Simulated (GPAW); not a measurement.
# Calculated records

```xyz
3
Lattice="2.162 1.249 5.939 -2.162 1.249 5.939 0.000 -2.497 5.939" Properties=species:S:1:pos:R:3 pbc="T T T" subject="How the form of the self-energy moves the gap of Rb2O (R-3m)" method="DFT, LDA, plane waves, PAW (and 3 further levels or steps)" program="GPAW 26.7.0" settings_of_one_run="cutoff 600 eV, GPAW PAW setups 1.2.1 data release, 4×4×4 k-mesh, nbands 228" cost="4 runs, 11 min in all on 4 MPI ranks of Arm Neoverse V2, shared host (the runs of this entry)" notes="The cell and positions are those that the Materials Project relaxed with its own functionals (PBE, PBE+U or r2SCAN), kept fixed. Limits: no spin-orbit coupling. Bands and cutoff are finite, so the gap is not at the basis limit. The miss can reach some tenths of an eV and take either sign; the mesh is an error of its own. The program warns of a poor linear fit in the extrapolation of some level, so the extrapolated values are rough." one_shot_hse06="2.018 eV" g0w0_extrapolated_in_the_cutoff="1.076 eV" one_shot_hartree_fock="8.417 eV" known_limits="not at the basis limit; no spin-orbit coupling"
Rb    0.000    0.000    4.664
Rb    0.000    0.000   13.152
O     0.000    0.000    0.000
```

[Paths, hosts, dates, memory and timing lines, banners, echoed tables and standing remarks are left out of the program output.]

[Logs are printed without paths, hosts, clocks, repeated set-up lines and the standing remarks that a program may print on its own settings, such as how far it seeks lower states.]

[Runs of the session that timed out or met a known fault of the program may be left out.]

[Hosts, paths, dates, database ids (printed as entryN), source tags and the programs' standing remarks are cut or masked in the printed files.]
